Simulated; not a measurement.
# In2Se3 (layers cut from the bulk crystal): band gap by G0W0 on PBE

Wanted: the fundamental gap of In2Se3 (layers cut from the bulk crystal) with a many-body correction, and what it costs.

Calculated with an electronic-structure code; PBE, then G0W0 on it, plane waves, PAW.

### 1. The structure

The cell holds 5 atoms: 3 Se and 2 In. Cell: a = 3.975 Å, b = 3.977 Å, c = 40.000 Å, α = 90.0°, β = 90.0°, γ = 120.0°. It derives from In2Se3. Vacuum lies along c.

The start is a generated structure, not a measured one. At the settings of the band run the largest force is still 0.10 eV/Å. The default PAW set here is soft_2. Its files were made with PBE. The Coulomb interaction is cut off across the vacuum.

### 2. Relaxation

A relaxation at this level of theory: leftover forces would pass straight into the levels.

This step: DFT, PBE-D3(BJ), plane waves, PAW.

input.yaml

```yaml
crystal:
  lattice:
    - [3.9754087609, 0.0, 0.0]
    - [-1.9893100269, 3.4440312671, 0.0]
    - [0.0, 0.0, 40.0]
  atoms:
    - { symbol: Se, position: [0.3353769, 0.6688157, 0.4201861116] }
    - { symbol: In, position: [0.66842672, 0.33527139, 0.4532370457] }
    - { symbol: Se, position: [0.00267088, 0.00266269, 0.5] }
    - { symbol: In, position: [0.33691503, 0.67005398, 0.5467629543] }
    - { symbol: Se, position: [0.66996486, 0.33650968, 0.5798138884] }
  periodic: [true, true, false]
kpoints:
  mp_grid: { grid: [6, 6, 1] }
hamiltonian:
  xc: pbe
  dispersion: d3bj
scf:
  occupations: { method: fermi_dirac, width: 0.02 }
relax:
  f_tol: 0.01
  max_steps: 100
  cell: {}
output:
  write_density: true
  write_potential: true
  elf: true
  volumetric_format: npy
```

Started as:

```sh
$ dft run input.yaml --threads 3 --pin off --max-ram 92160MiB --backend cuda --events-out ev --progress --plain --runs-dir out --devices 1 --max-vram 13GiB  # rebuilt from the run's record
```

Numbers of over 12 decimals in the logs are rounded to 6 here.

Log:

```text
GPUs: using 1 of 1 available (devices: 1).
Engine: dft, x86_64-unknown-linux-gnu
Pseudopotentials: kind: paw
Pseudopotential: Se, paw, valence charge 16, recommended cutoff 420 eV (normal), Se.paw
Pseudopotential: In, paw, valence charge 13, recommended cutoff 420 eV (normal), In.paw
Functional definition: PBE
  parameter kappa = 0.804
  parameter beta = 0.066725
  exchange = pbe_x(kappa = kappa, mu = beta*pi^2/3)
  correlation = pbe_c(beta = beta)
device memory: the entry about to start is reckoned to put 4.8 GiB on a device that reports 32.1 GiB free (of which the cap on the GPU budget leaves the run 13.0 GiB)
GPU FFT provider: cuFFT
GPU libraries: cuBLAS 13.8.2, cuFFT 12.4.0, cuSOLVER 12.3.4
Crystal: 5 atoms, lattice volume = 547.657 Å³
Basis set: ecut = 420 eV, 10825 PW (Γ), exchange–correlation on 54×54×540 points (8 copies of the dense FFT grid, shifted against one another)
Bands: 45, of which v1, the nominal top of the filled ones, is band 37 counted from 1 (36 counted from 0)
Symmetry: 2 space group operations
Space group: P-1 (ITA 2), of the structure as read, at distance tolerance 8.2e-5 Å
k-points: 20 of 36
Non-local potential: Se, projectors of the file, l = 0: 2, l = 1: 2, l = 2: 3, l = 3: 1
Non-local potential: In, projectors of the file, l = 0: 2, l = 1: 2, l = 2: 2, l = 3: 2
PAW form: soft (Blöchl's): semilocal exchange-correlation on the pseudo side does not see the compensation charge
PAW one-centre angular grid: Se, 590 points (default); XC on 64 Gauss nodes
PAW one-centre angular grid: In, 590 points (default); XC on 64 Gauss nodes
Initial density: superposition of atomic densities (neutral atoms: chi_scale 0, normalization atom), corrected by the library's trained network
Initial wavefunctions: pseudopotential atomic-orbital guess
GPU buffer pool allocated for 196830 grid points (all kernels)
GPU transforms: local potential and band sums: pruned to the plane-wave sphere, on 27×27×270
Functional: x = pbe(κ = 0.804, μ = 0.219515), c = pbe(β = 0.066725)
SCF iter   1: F=—  HF=-27606.679953 eV  |F-HF|=—  |Δ(HF+E_count)|=         —  Δρ=6.21e-4  dr2=2.60e-3  ethr=1.77e-3  ⟨swp⟩=14.8  Hψ=5217  notcnv=0  defer=2
preconditioner: auto → Resta (q_TF=auto, 1.954 Å⁻¹)  ε∞=1.6  [insulator: Δε(μ)=0.520 eV  Ē_g=13.851 eV  σ=0.020 eV  W_gap=1.00  n_scr=78 (ndim 8)  ℏωp=10.5 eV  f_vac=0.753  D(μ)=0.00/eV (n_scr^D=0)  ε∞_Penn≈1.6  vacuum switching on, ρ_ref=1.4e-2 e/Å³]
SCF iter   2: F=—  HF=-27606.679204 eV  |F-HF|=—  |Δ(HF+E_count)|=   7.48e-4  Δρ=3.06e-4  dr2=5.01e-4  ethr=3.52e-6  ⟨swp⟩=4.1  Hψ=2702  notcnv=0  defer=44
SCF iter   3: F=—  HF=-27606.679662 eV  |F-HF|=—  |Δ(HF+E_count)|=   4.58e-4  Δρ=1.06e-4  dr2=1.84e-4  ethr=6.77e-7  ⟨swp⟩=3.0  Hψ=1807  notcnv=0  defer=44
SCF iter   4: F=—  HF=-27606.679651 eV  |F-HF|=—  |Δ(HF+E_count)|=   1.13e-5  Δρ=5.68e-5  dr2=5.51e-5  ethr=2.48e-7  ⟨swp⟩=3.9  Hψ=2055  notcnv=0  defer=44
SCF iter   5: F=—  HF=-27606.679948 eV  |F-HF|=—  |Δ(HF+E_count)|=   2.97e-4  Δρ=2.55e-5  dr2=7.05e-6  ethr=7.45e-8  ⟨swp⟩=2.4  Hψ=1132  notcnv=0  defer=44
SCF iter   6: F=—  HF=-27606.679951 eV  |F-HF|=—  |Δ(HF+E_count)|=   3.78e-6  Δρ=1.00e-5  dr2=7.16e-7  ethr=9.53e-9  ⟨swp⟩=3.5  Hψ=1422  notcnv=0  defer=44
SCF iter   7: F=-27606.679952 eV  HF=-27606.679952 eV  |F-HF|=8.84e-8  |Δ(HF+E_count)|=   8.45e-7  Δρ=2.74e-6  dr2=4.23e-8  ethr=1.35e-10  ⟨swp⟩=11.1  Hψ=8143  notcnv=0
SCF 1 converged in 7 iterations: F = -27606.679952 eV  dr2 = 4.23e-8
  greatest PAW one-centre occupation: 1.000 electrons in one spin orbital (limit 2), on the Se atom at site 4 (counted from 0), in its partial waves of l = 2
relax step   1: F+E_penalty+E_count = -27606.67995230 eV  Δ(F+E_penalty+E_count) = +0.000e0 eV  max|allowed force component| = 2.096e-1 eV/Å  Δτ_max = 0.0000 Å  P = +0.050 N/m  Ω = 547.657 Å³  fix = [c, alpha, beta]  reactions: c +0.000 N/m; alpha +0.000, beta +0.000 N/m/rad  (7 SCF iters, dr2 threshold 1.00e-7 eV, accepted)
[...]
relax step   2: F+E_penalty+E_count = -27606.67653407 eV  Δ(F+E_penalty+E_count) = +3.418e-3 eV  max|allowed force component| = 2.556e-1 eV/Å  Δτ_max = 0.0584 Å  P = -0.450 N/m  Ω = 543.254 Å³  energy of the carried Pulay correction = +2.083e-4 eV  fix = [c, alpha, beta]  (6 SCF iters, dr2 threshold 5.00e-7 eV, rejected (line search))
[...]
relax step   3: F+E_penalty+E_count = -27606.68601479 eV  Δ(F+E_penalty+E_count) = -6.062e-3 eV  max|allowed force component| = 2.681e-3 eV/Å  Δτ_max = 0.0230 Å  P = -0.077 N/m  Ω = 545.015 Å³  energy of the carried Pulay correction = +1.246e-4 eV  fix = [c, alpha, beta]  reactions: c -0.000 N/m; alpha -0.000, beta -0.000 N/m/rad  (10 SCF iters, accepted)
[...]
relax step   4: F+E_penalty+E_count = -27606.68608619 eV  Δ(F+E_penalty+E_count) = -7.140e-5 eV  max|allowed force component| = 6.282e-4 eV/Å  Δτ_max = 0.0020 Å  P = -0.016 N/m  Ω = 544.439 Å³  energy of the carried Pulay correction = +1.519e-4 eV  fix = [c, alpha, beta]  reactions: c +0.000 N/m; alpha -0.000, beta -0.000 N/m/rad  (6 SCF iters, dr2 threshold 6.58e-9 eV, accepted)
[...]
relax step   5: F+E_penalty+E_count = -27606.68592556 eV  Δ(F+E_penalty+E_count) = +1.606e-4 eV  max|allowed force component| = 6.012e-4 eV/Å  Δτ_max = 0.0000 Å  P = -0.016 N/m  Ω = 544.439 Å³  fix = [c, alpha, beta]  reactions: c +0.000 N/m; alpha -0.000, beta -0.000 N/m/rad  stress off target by 1.77e-2 N/m on what of the cell is left free  SCF on the basis re-selected at this cell (its energy is not comparable with the rows above)  (6 SCF iters)
basis re-selected at this cell: Δ(F+E_penalty+E_count) = +1.606e-4 eV, ΔP = +0.000 N/m vs the last step (what re-selecting the basis moved, of the pressure what is left beyond the Pulay correction that the steps carried, after the strain that the cell walked since its last selection, with what the two solves' SCF thresholds leave and, on support functions, any second-order correction that the steps lacked; it is no m [...]
SCF converged after 6 iterations
Free energy (F): -27606.685926 eV
Harris-Foulkes:  -27606.685926 eV  (|F-HF|=1.16e-10)
Internal energy: -27606.685925 eV  (E = F + TS)
E sigma→0 (E₀):  -27606.685925 eV
Entropy (-TS):   -0.000001 eV (-0.000 meV/atom)
Fermi energy:    -5.915788 eV
--- Per-component energies (eV) ---
  E_band       = -2237.990727
  E_kinetic    = 842.083075
  E_local      = -271700.140176  (includes V_loc(G=0)·N_el)
  E_nonlocal   = -1050.810437
  E_hartree    = 135058.855635
  E_xc         = -741.772730
  E_vxc        = -491.448223  (∫ρ·V_xc dr)
  E_paw        = -14047.451387  (= ΣΔE_a)
  E_vpaw       = 44.615363  (= ΣTr[D̂ρ^β])
  E_aug_tail   = -0.001742  (compensation charges beyond the density's cutoff)
  E_ewald      = 124033.941010
  E_disp       = -1.389173  (pairwise vdW)
  E_smearing   = -0.000001  (= −TS)
  E_closure    = -0.000000  (closes the sum)
  Σ components = -27606.685926   (vs F -27606.685926, Δ=0.00e0)
--- Forces (eV/Å), atoms counted from 1 ---
  atom   1  Se     0.00008172     0.00009963     0.00060123
  atom   2  In     0.00012259     0.00011544     0.00038389
  atom   3  Se     0.00000000     0.00000000     0.00000000
  atom   4  In    -0.00012259    -0.00011544    -0.00038389
  atom   5  Se    -0.00008172    -0.00009963    -0.00060123
  max |Σ_I F_I| component: 0.00e0 eV/Å
--- 2D stress c σ (N/m, compression-positive) ---
       -0.014975       0.001175       0.000000
        0.001175      -0.017233       0.000000
        0.000000       0.000000      -0.000000
  P = ½ c Tr σ = -0.0161 N/m
--- Band table (eV; the first three rows and the last of 20) ---
  k-point 0: bands = [... 33 lower, -6.2915, -6.2912, -6.1995, -6.1989, -4.6428, -3.3210, -2.8536, -0.9567, ... 4 higher]
  k-point 1: bands = [... 33 lower, -7.0990, -6.6509, -6.5839, -6.1570, -3.6658, -3.3725, -1.8352, -0.9401, ... 4 higher]
  k-point 2: bands = [... 33 lower, -7.5168, -7.1035, -6.5182, -6.2920, -5.0493, -3.1065, -2.0784, -0.4149, ... 4 higher]
  k-point 19: bands = [... 33 lower, -7.9545, -7.3300, -6.4664, -6.3778, -5.6891, -3.3602, -2.2095, -0.6078, ... 4 higher]
  the weakly bound empty levels are not read free of the cell's end (no_gap_told)
--- Relaxed structure (4 steps of the walk, 3 accepted, 1 SCFs on fresh bases) ---
  F+E_penalty+E_count = -27606.68592556 eV   max|allowed force component| = 6.012e-4 eV/Å   (the final SCF, on the basis selected at the relaxed cell)
  cell:  # Å, volume = 544.4392 Å³
    - [3.964324, 0.000827312, 0]
    - [-1.983046, 3.432954, 0]
    - [0, 0, 40.0]
  atoms:
    - { symbol: Se, position: [0.335921, 0.669266, 0.419575] }
    - { symbol: In, position: [0.669242, 0.335925, 0.453446] }
    - { symbol: Se, position: [0.00267088, 0.00266269, 0.500000] }
    - { symbol: In, position: [0.336099, 0.669400, 0.546554] }
    - { symbol: Se, position: [0.669421, 0.336059, 0.580425] }
```

Wall time 40 s (1 × NVIDIA H100 80GB HBM3 (shared by 6 runs) with 3 threads of AMD EPYC 7R13 (Zen 3), shared host); peak memory 1.1 GiB.

The steps of the relaxation:

```csv
step,energy less that of the first step (eV),largest force component (eV/Å),volume (Å³)
1,0.0000,0.2096,547.66
2,0.0034,0.2556,543.25
3,-0.0061,0.0027,545.01
4,-0.0061,0.0006,544.44
5*,-0.0060,0.0006,544.44
```

Relaxation steps marked * repeat the geometry before them on a plane-wave basis chosen anew for their cell, so energy and pressure can jump there. Relaxation step 2 was tried and not accepted.

Forces are held to the 2 operations that the run works with; a distortion that breaks them can't arise in this run.

```csv
cell as run,before,after,change
a (Å),3.975,3.964,-0.3 %
b (Å),3.977,3.965,-0.3 %
γ (°),120.01,120.00,-0.0 %
```

The atoms that moved most (Å, along periodic axes as changes of fractional coordinates times the final cell, across vacuum about the mean position):

```csv
atom,dx,dy,dz,length
Se5,-0.001,-0.002,0.024,0.025
Se1,0.001,0.002,-0.024,0.025
In2,0.002,0.002,0.008,0.009
In4,-0.002,-0.002,-0.008,0.009
```

Final coordinates:

```xyz
5
Lattice="3.9643 0.0008 0.0000 -1.9830 3.4330 0.0000 0.0000 0.0000 40.0000" Properties=species:S:1:pos:R:3
Se    0.0045    2.2978   16.7830
In    1.9869    1.1538   18.1379
Se    0.0053    0.0091   20.0000
In    0.0050    2.2983   21.8621
Se    1.9874    1.1542   23.2170
```

### 3. The PBE band structure

Levels along a band path, at the cheap level, show where the edges lie and whether the meshes to come will hold them.

This step: DFT, PBE, plane waves, PAW.

The cell differs from the one that the last finished run ended in (c 40.000 → 36.100 Å).

input.yaml

```yaml
crystal:
  lattice:
    - [3.964323945, 0.0008273117, 0.0]
    - [-1.9830464137, 3.4329536581, 0.0]
    - [0.0, 0.0, 36.1]
  atoms:
    - { symbol: Se, position: [0.3359206535, 0.6692659313, 0.4108861016] }
    - { symbol: In, position: [0.669242487, 0.335924984, 0.4484169093] }
    - { symbol: Se, position: [0.002670878, 0.002662688, 0.5] }
    - { symbol: In, position: [0.336099269, 0.669400392, 0.5515830907] }
    - { symbol: Se, position: [0.6694211025, 0.3360594447, 0.5891138984] }
  periodic: [true, true, false]
kpoints:
  mp_grid: { grid: [6, 6, 1] }
  band_path:
    path:
      - [0, 0, 0]
      - [0.5, 0, 0]
      - [0.3333333333333, 0.3333333333333, 0]
      - [0, 0, 0]
    npoints: 10
hamiltonian:
  xc: pbe
scf:
  occupations: { method: fermi_dirac, width: 0.02 }
  n_extra_bands: 5
output:
  eigenvalues: true
  forces: true
  stress: true
  write_density: true
  write_potential: true
  elf: true
  volumetric_format: npy
```

Log:

```text
[...]
GPUs: using 1 of 1 available (devices: 1).
[...]
GPU FFT provider: cuFFT
GPU libraries: cuBLAS 13.8.2, cuFFT 12.4.0, cuSOLVER 12.3.4
Crystal: 5 atoms, lattice volume = 491.356 Å³
Basis set: ecut = 420 eV, 9721 PW (Γ), exchange–correlation on 54×54×486 points (8 copies of the dense FFT grid, shifted against one another)
Bands: 42, of which v1, the nominal top of the filled ones, is band 37 counted from 1 (36 counted from 0)
Symmetry: 2 space group operations
[...]
k-points: 20 of 36
[...]
GPU buffer pool allocated for 177147 grid points (all kernels)
[...]
SCF iter   1: F=—  HF=-27605.297820 eV  |F-HF|=—  |Δ(HF+E_count)|=         —  Δρ=6.59e-4  dr2=2.88e-3  ethr=1.77e-3  ⟨swp⟩=15.7  Hψ=4760  notcnv=0
[...]
SCF iter   7: F=-27605.296772 eV  HF=-27605.296772 eV  |F-HF|=6.76e-8  |Δ(HF+E_count)|=   4.95e-7  Δρ=2.01e-6  dr2=4.86e-8  ethr=1.35e-10  ⟨swp⟩=21.9  Hψ=8092  notcnv=0
SCF 1 converged in 7 iterations: F = -27605.296772 eV  dr2 = 4.86e-8
  Residual-converged pass: ⟨swp⟩=1.2  Hψ=925  notcnv=0  max |occ|·‖R‖ = 7.0e-9 eV (tolerance 1.0e-8 eV)  dr2=4.86e-8  dr2_onsite=6.05e-9  max |Δocc| = 1.9e-14
[...]
NSCF: frozen V_eff on 31 k-points
WARN: The input density's exchange-correlation potential varies sharply where the density is thin. Do not read a vacuum level from v_tot or v_xc, or from such a field of the output density. On a cell that repeats whose density bears no net charge and no dipole along the vacuum's axis use v_es (v_loc + v_h of the components); under efield.dipole_correction with no amplitude use v_es + v_field, which holds any external [...]
SCF converged after 7 iterations
Free energy (F): -27605.296772 eV
[...]
Internal energy: -27605.296771 eV  (E = F + TS)
E sigma→0 (E₀):  -27605.296771 eV
Entropy (-TS):   -0.000001 eV (-0.000 meV/atom)
Fermi energy:    -5.915875 eV
[...]
--- Forces (eV/Å), atoms counted from 1 ---
  atom   1  Se     0.00008014     0.00009752    -0.10146165
  atom   2  In     0.00012395     0.00011741    -0.06623010
  atom   3  Se     0.00000000     0.00000000     0.00000000
  atom   4  In    -0.00012395    -0.00011741     0.06623010
  atom   5  Se    -0.00008014    -0.00009752     0.10146165
  max |Σ_I F_I| component: 1.39e-17 eV/Å
--- 2D stress c σ (N/m, compression-positive) ---
        1.716028       0.001173       0.000000
        0.001173       1.713773       0.000000
        0.000000       0.000000       0.000000
  P = ½ c Tr σ = 1.7149 N/m
--- Band table (eV; the first three rows and the last of 20) ---
  k-point 0: bands = [... 33 lower, -6.2916, -6.2912, -6.1995, -6.1990, -4.6429, -3.3210, -2.8537, -0.9569, ... 1 higher]
  k-point 1: bands = [... 33 lower, -7.0991, -6.6509, -6.5839, -6.1571, -3.6659, -3.3726, -1.8353, -0.9402, ... 1 higher]
  k-point 2: bands = [... 33 lower, -7.5168, -7.1036, -6.5182, -6.2920, -5.0494, -3.1066, -2.0785, -0.4149, ... 1 higher]
  k-point 19: bands = [... 33 lower, -7.9546, -7.3301, -6.4664, -6.3778, -5.6892, -3.3602, -2.2096, -0.6078, ... 1 higher]
```

The job ended after 14 s (1 × NVIDIA H100 80GB HBM3 (shared by 6 runs) with 3 threads; peak memory 1.2 GiB).

In the SCF lines HF is the Harris–Foulkes energy and dr2 the Hartree energy of the density residual, in eV; the loop may stop once dr2 is under the threshold and the program's other checks hold. Hψ counts applications of the Hamiltonian.

This step gave:

- filled bands: 37
- gap: 0.4634 eV
- valence top at: k = (0.150, 0.000, 0.000)
- conduction bottom at: M
- least direct gap: 0.6886 eV
- cell height: 36.1 Å
- thickness between outer atoms: 6.434 Å
- ionisation potential (top face): 6.153 eV
- electron affinity (top face): 5.689 eV

The gap is indirect, with the least direct gap 0.23 eV higher.

The electronic bands at the labelled points (eV, zero at the top of the highest nominally filled band):

```csv
point,band 34,band 35,band 36,band 37,band 38,band 39,band 40,band 41
Γ,-0.14,-0.14,-0.05,-0.05,1.51,2.83,3.30,5.20
halfway,-1.25,-0.70,-0.42,-0.06,1.84,3.04,4.29,5.70
M,-1.80,-1.18,-0.31,-0.23,0.46,2.79,3.94,5.54
halfway,-1.87,-1.30,-1.02,-0.35,1.42,2.98,4.78,5.35
K,-2.52,-1.08,-1.08,-0.67,2.31,2.31,4.92,6.43
halfway,-1.39,-1.14,-0.75,-0.19,2.36,2.94,4.93,5.29
Γ,-0.14,-0.14,-0.05,-0.05,1.51,2.83,3.30,5.20
```

ELF in the ca plane at fractional y = 0.336, with atoms of In and Se within 0.2 Å of it. It is the smooth field of the valence electrons, not physical close to the nuclei.

Ten even steps from '0' (0.00) to '9' (0.86), each cell a mean:
```
00000000000000000234443222224443112578888863
00000000000000000001222212212110014788899986
00000000000000000000122000221000014785269997
00000000000000000000122000221000014785259997
00000000000000000001222212211110014788789986
00000000000000000123442222223432112578898864
00000000000000012456765321246765212245665421
00000000000000024678876421257886322222110000
00000000000000024678876421257886322222110000
00000000000000012467775321246775312235554321
```
Columns run along c (16.0 Å, from fractional 0.21 to 0.65 of the cell), rows up along a (4.0 Å). Atoms in or near the plane, at fractional coordinates: In at (0.45, 0.67), Se at (0.59, 0.67).

Electrostatic potential energy in the ca plane at fractional y = 0.336, with atoms of In and Se within 0.2 Å of it. With pseudopotentials it is smooth inside the atoms' cores, unlike the true potential.

Values in eV, 6 rows by 16 columns, each cell a mean:
```
  0   0   0   0   0   0  -1  -4 -19 -17  -4  -3  -4 -13 -13  -1
  0   0   0   0   0   0  -1  -6 -34 -31  -5  -2  -4 -19 -18  -3
  0   0   0   0   0   0  -1  -6 -32 -29  -5  -2  -4 -20 -19  -2
  0   0   0   0   0   0  -1  -4 -11 -10  -4  -3  -5  -9  -7  -1
  0   0   0   0   0   0  -2  -6  -4  -3  -6  -6  -9  -5  -2   0
  0   0   0   0   0   0  -1  -5  -5  -4  -5  -5  -8  -5  -2   0
```
Columns run along c (16.0 Å, from fractional 0.21 to 0.65 of the cell; values clipped at the 3rd and 97th percentile), rows up along a (4.0 Å). Atoms in or near the plane, at fractional coordinates: In at (0.45, 0.67), Se at (0.59, 0.67).

(Part 1 of 2 ends here.)

[Paths, hosts, dates, memory and timing lines, banners, echoed tables and standing remarks are left out of the program output.]

[Logs are printed without paths, hosts, clocks, repeated set-up lines and the standing remarks that a program may print on its own settings, such as how far it seeks lower states.]

[Runs of the session that timed out or met a known fault of the program may be left out.]

[Cells called generated may have been cut or substituted from an entry of the Crystallography Open Database or the Materials Project.]

[Hosts, paths, dates, database ids (printed as entryN), source tags and the programs' standing remarks are cut or masked in the printed files.]
